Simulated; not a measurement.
## Where Al_i (8-fold void) puts its levels in the gap of Al2O3 (R-3c)

Aim: at which Fermi levels does Al_i (8-fold void) in Al2O3 (R-3c) change its charge? The model is a cell of 80 host atoms with 1 Al put in.

Main program and level: unnamed code; place-levels on PBEsol runs: charge-transition levels and formation energies with image-charge correction and potential alignment at the atomic sites; PAW set soft_1.

Experimental background.

“Multi-petahertz electron interference in Cr:Al2O3 solid-state material” (2018, pmc:5906618) quotes from earlier work for Al2O3, alpha (corundum) (high-purity reference sample): band gap (optical band gap of host from absorption) 8.7 eV [literature value quoted for a high-purity sample; optical absorption edge, temperature …].

Most raw output is cut from this account.

## Step 1: The starting structure

The cell holds 81 atoms: 33 Al and 48 O. Cell: a = 10.278 Å, b = 10.278 Å, c = 10.278 Å, α = 55.3°, β = 55.3°, γ = 55.3°. It derives from Al2O3 (space group R-3c). Nearest the centre at fractional (0.495, 0.496, 0.009): Al81 at 0.00 Å, Al63 at 1.93 Å, Al12 at 1.93 Å, O47 at 1.93 Å, O10 at 1.93 Å, O59 at 1.98 Å, O28 at 1.98 Å, O75 at 2.04 Å.

Screening for the image-charge correction: ε∞ = (3.29, 3.29, 3.26), ε0 = (9.66, 9.66, 11.75), from a response run on this crystal (DFPT, PBEsol) at that run's own cell.

The cell's shortest repeat is 9.5 Å.

## Step 2: The runs of each charge state

A transition level is the Fermi level at which two charge states cost the same, so each charge needs its own total energy, at its own relaxed structure.

Each atom starts 0.05 Å or so off its site in a random direction. Forces are taken at one point at (¼, ¼, ¼). The cell holds 1 electron fewer than the neutral one, with a uniform background that keeps it neutral on the whole.

The sampling was tested on the host first: at the k-points planned (1x1x1 shifted 0.25 0.25 0.25) its energy lies 0.004 eV an atom from the dense-mesh value, under the bound of 0.02 eV set for this test; that bounds the host's error, not the defect's.

One of the inputs; charge, spin and start change from state to state.

Input file qp1.relax/input.yaml:

```yaml
crystal:
  lattice:
    - [2.38665266, 1.37793456, 4.33762254]
    - [-2.38665266, 1.37793456, 4.33762254]
    - [0.0, -2.75586912, 4.33762254]
  atoms:
    - { symbol: Al, position: [0.6479532, 0.6479532, 0.6479532] }
    - { symbol: Al, position: [0.8520468, 0.8520468, 0.8520468] }
    - { symbol: Al, position: [0.1479532, 0.1479532, 0.1479532] }
    - { symbol: Al, position: [0.3520468, 0.3520468, 0.3520468] }
    - { symbol: O, position: [0.44416831, 0.05583169, 0.75] }
    - { symbol: O, position: [0.94416831, 0.25, 0.55583169] }
    - { symbol: O, position: [0.05583169, 0.75, 0.44416831] }
    - { symbol: O, position: [0.75, 0.44416831, 0.05583169] }
    - { symbol: O, position: [0.25, 0.55583169, 0.94416831] }
    - { symbol: O, position: [0.55583169, 0.94416831, 0.25] }
  supercell: [2, 2, 2]
  defects:
    - { interstitial: { symbol: Al, position: [0.494839, 0.495925, 0.009237] } }
total_charge: 1
basis:
  ecutwfc: 420
  xc_grid: 2
hamiltonian:
  xc: pbesol
  pseudopotentials: { kind: paw, paw: { folder: soft_1 }, xc_functional: pbe }
kpoints:
  mp_grid: { grid: [1, 1, 1], shift: [0.25, 0.25, 0.25] }
scf:
  occupations: { method: fixed }
  max_iter: 100
output:
  forces: true
  charged_corrections: { epsilon: [3.29, 3.29, 3.26], static_epsilon: [9.66, 9.66, 11.75] }
relax:
  f_tol: 0.02
  max_steps: 80
  random_displacement: { amplitude: 0.05, seed: 5294 }
checkpoint:
  write: "../qp1.relax.run"
  compress: false
  write_wavefunctions: true
  write_every: 100000
```

Command:

```console
dft run input.yaml --threads 4 --pin off --max-ram 7536MiB --backend cpu --events-out ev --progress --plain --runs-dir out
```

The relaxed structure is kept and the sampling changed to a 2×2×2 shifted mesh.

The run of this state that the levels use, under PBEsol:

Input file qp1.point/input.yaml:

```yaml
crystal:
  checkpoint: "../qp1.relax.run"
  host: checkpoint
total_charge: 1
basis:
  ecutwfc: 420
  xc_grid: 2
hamiltonian:
  xc: pbesol
  pseudopotentials: { kind: paw, paw: { folder: soft_1 }, xc_functional: pbe }
kpoints:
  mp_grid: { grid: [2, 2, 2], shift: [0.5, 0.5, 0.5] }
scf:
  occupations: { method: fermi_dirac, width: 0.01 }
  max_iter: 100
output:
  forces: true
  eigenvalues: true
  charged_corrections:
    epsilon: [3.29, 3.29, 3.26]
    static_epsilon: [9.66, 9.66, 11.75]
    defect_position: [0.494839, 0.495925, 0.009237]
  eigenstates: { localisation: true }
  populations: true
  band_densities: [{ bands: [v1, v1] }, { bands: [c1, c1] }]
  write_density: true
  write_potential: true
  volumetric_format: npy
checkpoint:
  read: "../qp1.relax.run"
  write: "../qp1.point.run"
  compress: false
  write_wavefunctions: false
  write_every: 100000
```

Relaxations under PBEsol at one point at (¼, ¼, ¼); times on 4 threads of Arm Neoverse V1, shared host:

| charge | moment (μB) | occupations | outcome | steps | largest displacement against the far atoms (Å) | time |
| --- | --- | --- | --- | --- | --- | --- |
| 0 | 1 | fixed | converged | 17 | 0.47 | 4.4 min |
| +1 | 0 | fixed | converged | 7 | 0.40 | 58 s |
| +2 | 1 | fixed | converged | 6 | 0.40 | 98 s |
| +3 | 0 | fixed | converged | 5 | 0.39 | 43 s |

Single points under PBEsol at a 2×2×2 shifted mesh; times on 4 threads of Arm Neoverse V1, shared host:

| charge | moment (μB) | occupations | outcome | time |
| --- | --- | --- | --- | --- |
| 0 | 1 | fermi-dirac | converged | 2.2 min |
| +1 | 0 | fermi-dirac | converged | 71 s |
| +2 | 1 | fermi-dirac | converged | 2.2 min |
| +3 | 0 | fermi-dirac | converged | 71 s |

Distances (Å) from Al81 to the nearest atoms after relaxation with PBEsol:

| charge | moment (μB) | 1. | 2. | 3. | 4. | 5. | 6. |
| --- | --- | --- | --- | --- | --- | --- | --- |
| 0 | 1 | O 1.94 | O 1.95 | O 1.95 | O 2.13 | O 2.14 | O 2.16 |
| +1 | 0 | O 1.87 | O 1.87 | O 1.87 | O 1.87 | O 1.87 | O 1.87 |
| +2 | 1 | O 1.87 | O 1.87 | O 1.87 | O 1.87 | O 1.87 | O 1.87 |
| +3 | 0 | O 1.87 | O 1.87 | O 1.87 | O 1.87 | O 1.87 | O 1.87 |

## Step 3: place-levels, PBEsol

A charged cell interacts with its images and the background, and its potential has another zero than the host's. place-levels removes the first by a point-charge model, screened by the static dielectric constant since the ions have relaxed around the charge, and the second by comparing potentials at atoms far from the defect.

The host is a run of the defect-free crystal in the same cutoffs, grids and k-points, so that basis and sampling errors cancel in part in the differences. The host is run in a cell of 10 atoms on a matching mesh. Its band edges are searched through the zone by a band path, so the gap is smaller than, or equal to, that on the mesh. Chemical potentials are energies per atom of Al (fcc), run with the same functional and cutoff.

Input file levels.point.yaml:

```yaml
host:
  run: host.point.run
states: [q0_M1.point.run, qp1.point.run, qp2_M1.point.run, qp3.point.run]
geometry_from:
  q0_M1.point.run: q0_M1.relax.run
  qp1.point.run: qp1.relax.run
  qp2_M1.point.run: qp2_M1.relax.run
  qp3.point.run: qp3.relax.run
  host.point.run: host.relax.run
chemical_potentials:
  Al:
    energy: -524.554572
    dataset: <sha256 of the dataset>
epsilon: [3.29, 3.29, 3.26]
static_epsilon: [9.66, 9.66, 11.75]
vertical:
  - { from: qp1.point.run, to: qp1.point_neutral.run }
  - { from: qp2_M1.point.run, to: qp2_M1.point_neutral.run }
  - { from: qp3.point.run, to: qp3.point_neutral.run }
```

Command:

```console
dft place-levels levels.point.yaml -- --threads 4 --pin off --max-ram 7536MiB
```

Elapsed: 0.45 s, on 4 threads of Arm Neoverse V1, shared host.

Levels between the charges placed, in eV above the valence top:

|  | gap (eV) | (+3/+2) | (+2/+1) | (+1/0) |
| --- | --- | --- | --- | --- |
| PBEsol | 6.04 | 5.86 | 6.05 | 5.49 |

Corrections by state:

| charge | moment (μB) | image terms and alignment (eV) | band filling (eV) | ε used | over the lowest of its charge, as the program ranks them, band filling apart (eV) |
| --- | --- | --- | --- | --- | --- |
| +3 | 0.0 | 2.570 | - | principal values (9.66, 9.66, 11.75) | 0.000 |
| +2 | 1.0 | 1.383 | - | principal values (9.66, 9.66, 11.75) | 0.000 |
| +1 | 0.0 | 0.533 | -0.146 | principal values (9.66, 9.66, 11.75) | 0.000 |
| 0 | 1.0 | 0.000 | - | - | 0.000 |

The charged structures listed were also run neutral, and place-levels reads from each pair, by the potential or the spins, how wide the charge is by which they differ; that can be the carrier of either run.

| charge | rms radius (Å) | spread where it is widest against the cell (Å) | wide from (Å) | reading |
| --- | --- | --- | --- | --- |
| +3 | 5.1 | 2.94 | 1.36 | wide |
| +2 | 5.4 | 3.11 | 1.36 | wide |
| +1 | 6.5 | 3.75 | 1.36 | wide |

The neutral runs of these pairs need not share the spin of the lowest neutral state, and very wide values only mean spread over the cell.

From the program's caveats on the states, each cut to its opening words:

- charge +3: it parts from the run at its places by a charge that spreads by about 2.9 Å along one vector (1.4 Å or more is wide), by its potential at epsilon [3.29, 3.29, [...]
- charge +3: its displacements don't fall off away from the defect: farther atoms stand 0.031 Å off the host's places
- charge +2 (1 μB): it parts from the run at its places by a charge that spreads by about 3.1 Å along one vector (1.4 Å or more is wide), by its potential at epsilon [3.29, 3.29, [...]
- charge +2 (1 μB): its displacements don't fall off away from the defect: farther atoms stand 0.03 Å off the host's places
- charge +2 (1 μB): its moments are held at its close (magnetization.spin_locking), by a field of 0.418 eV a Bohr magneton, and its energy and levels are of the state that this [...]
- charge +1: it parts from the run at its places by a charge that spreads by about 3.7 Å along one vector (1.4 Å or more is wide), by its potential at epsilon [3.29, 3.29, [...]
- charge +1: a band-filling correction moves a carrier to the host's band edge, which changes its energy by -0.146 eV
- charge +1: its displacements don't fall off away from the defect: farther atoms stand 0.029 Å off the host's places
- charge 0 (1 μB): its alignment with the host at atomic sites is doubtful: the mean over the far sites moves by -0.0677 eV from their farther parts to their nearer, more than [...]
- charge 0 (1 μB): its displacements don't fall off away from the defect: farther atoms stand 0.023 Å off the host's places
- charge 0 (1 μB): its moments are held at its close (magnetization.spin_locking), by a field of 0.365 eV a Bohr magneton, and its energy and levels are of the state that this [...]

Chemical potentials of the elements' reference phases, run alike. Formation energy by charge state (elemental references; gap 6.04 eV):

| charge | at valence top (eV) | at conduction bottom (eV) | correction included (eV) |
| --- | --- | --- | --- |
| +3 | -5.68 | 12.43 | 2.57 |
| +2 | 0.18 | 12.25 | 1.38 |
| +1 | 6.23 | 12.27 | 0.39 |
| 0 | 11.72 | 11.72 | 0.00 |

Fermi level (eV), lowest formation energy (eV) and a bar from the least value:
```
     0.00      -5.68 
     0.55      -4.03 ###
     1.10      -2.39 ######
     1.65      -0.74 #########
     2.19       0.90 ###########
     2.74       2.55 ##############
     3.30       4.21 #################
     3.84       5.85 ####################
     4.39       7.50 #######################
     4.94       9.14 ##########################
     5.49      10.79 ############################
     6.04      11.72 ##############################
```

## Step 4: The same at the relaxations' own k-points

The relaxations' own energies give the levels at their sampling, for comparison.

Input file levels.relax_mesh.yaml:

```yaml
host:
  run: host.relax.run
states: [q0_M1.relax.run, qp1.relax.run, qp2_M1.relax.run, qp3.relax.run]
chemical_potentials:
  Al:
    energy: -524.554572
    dataset: <sha256 of the dataset>
```

Command:

```console
dft place-levels levels.relax_mesh.yaml -- --threads 4 --pin off --max-ram 7536MiB
```

Wall time 0.12 s (4 threads).

Levels between neighbouring charges, in eV above the valence top:

|  | gap (eV) | (+3/+2) | (+2/+1) | (+1/0) |
| --- | --- | --- | --- | --- |
| one point at (¼, ¼, ¼) | 6.04 | 5.22 | 5.53 | 5.88 |
| a 2×2×2 shifted mesh | 6.04 | 5.86 | 6.05 | 5.49 |

Going from one point at (¼, ¼, ¼) to a 2×2×2 shifted mesh moves the levels that carry no band-filling term by up to 0.64 eV and formation energies against the elements by up to 1.15 eV; band-filling terms, which differ between samplings, are in these energies.

## Step 5: Outcome

| Item | Value |
| --- | --- |
| gap of the host | 6.04 eV (PBEsol) |
| level (plus 3/plus 2) | 5.86 eV above the valence top, not a change between lowest states |
| level (plus 2/plus 1) | 6.05 eV above the valence top, past the conduction bottom, not a change between lowest states (6.20 eV above the valence top without the band-filling term) |
| level (plus 1/0) | 5.49 eV above the valence top, not a change between lowest states (5.35 eV above the valence top without the band-filling term) |
| level (plus 3/0) | 5.80 eV above the valence top |
| lowest of the charges placed, just above the valence top (0.02 eV) | +3 |
| lowest of the charges placed, just below the conduction bottom (0.02 eV) | 0 |
| lowest formation energy at mid-gap of the charges run, elemental references | 3.38 eV |

What this shows: Of the charges placed (0, +1, +2 and +3), the lowest changes at 5.80 eV (+3/0) above the valence top, in a gap of 6.04 eV. (+3/0) lies nearer to a band edge than the share of the finite-size correction in it (0.86 eV), and that correction holds for a localised charge alone. (+3/0) passes over charge +1 and +2, which lies 0.31 and 0.06 eV above the two there; a lower structure or spin state of it, if missed, would change that. Charges above +3 and below 0 were not placed, so these runs say nothing of levels that involve them. States placed: +3 at 0 μB; +2 at 1 μB; +1 at 0 μB; 0 at 1 μB. Other spin states or structures, where not listed, weren't placed. The program finds carriers beyond a band edge of the host and adds a band-filling term at charge +1 (-0.15 eV); steps to such a charge show no bound level, and a defect level inside a band would be read the same way. Corrections reach 2.6 eV, so the cell is small for these charges and their levels are rough. Going from one point at (¼, ¼, ¼) to a 2×2×2 shifted mesh moves the levels that carry no band-filling term by up to 0.64 eV and formation energies against the elements by up to 1.15 eV; band-filling terms, which differ between samplings, are in these energies. The program doubts the alignment of potentials for at least one state, a sign that the cell is small. Keep in mind: PBEsol makes the gap too small and tends to spread out bound carriers; where a gas molecule sets a chemical potential or the host's formation energy, its binding is uncorrected; force components of up to 0.20 eV/Å remain in a run at the final settings.

Comparison with the measured values:

| quantity | measured | PBEsol |
| --- | --- | --- |
| band gap (least gap of the host; the measured gap is an optical one, which needn't be the least gap) (eV) | 8.7 | 6.04 (-2.66 eV) |

Measured values from pmc:5906618 (2018).

**Verdict.** The band gap is off by -2.66 eV: a clear miss. Local and semilocal functionals usually give gaps below the measured ones. An optical gap can lie under the band gap by the exciton's binding. Zero-point and thermal motion shift the measured gap.

[Logs are printed without paths, hosts, clocks, repeated set-up lines and the standing remarks that a program may print on its own settings, such as how far it seeks lower states.]

[Hosts, paths, dates, database ids (printed as entryN), source tags and the programs' standing remarks are cut or masked in the printed files.]

[Where a table of states has a column of steps, it counts the stored structures, which are thinned; the runs took as many ionic steps or more.]

[A defect's name tells the site on which it was built; relaxed atoms can leave that site.]

[For some hosts the program warned that the k-mesh of the response run may be too coarse for force constants and the static dielectric constant; such warnings are not shown here.]
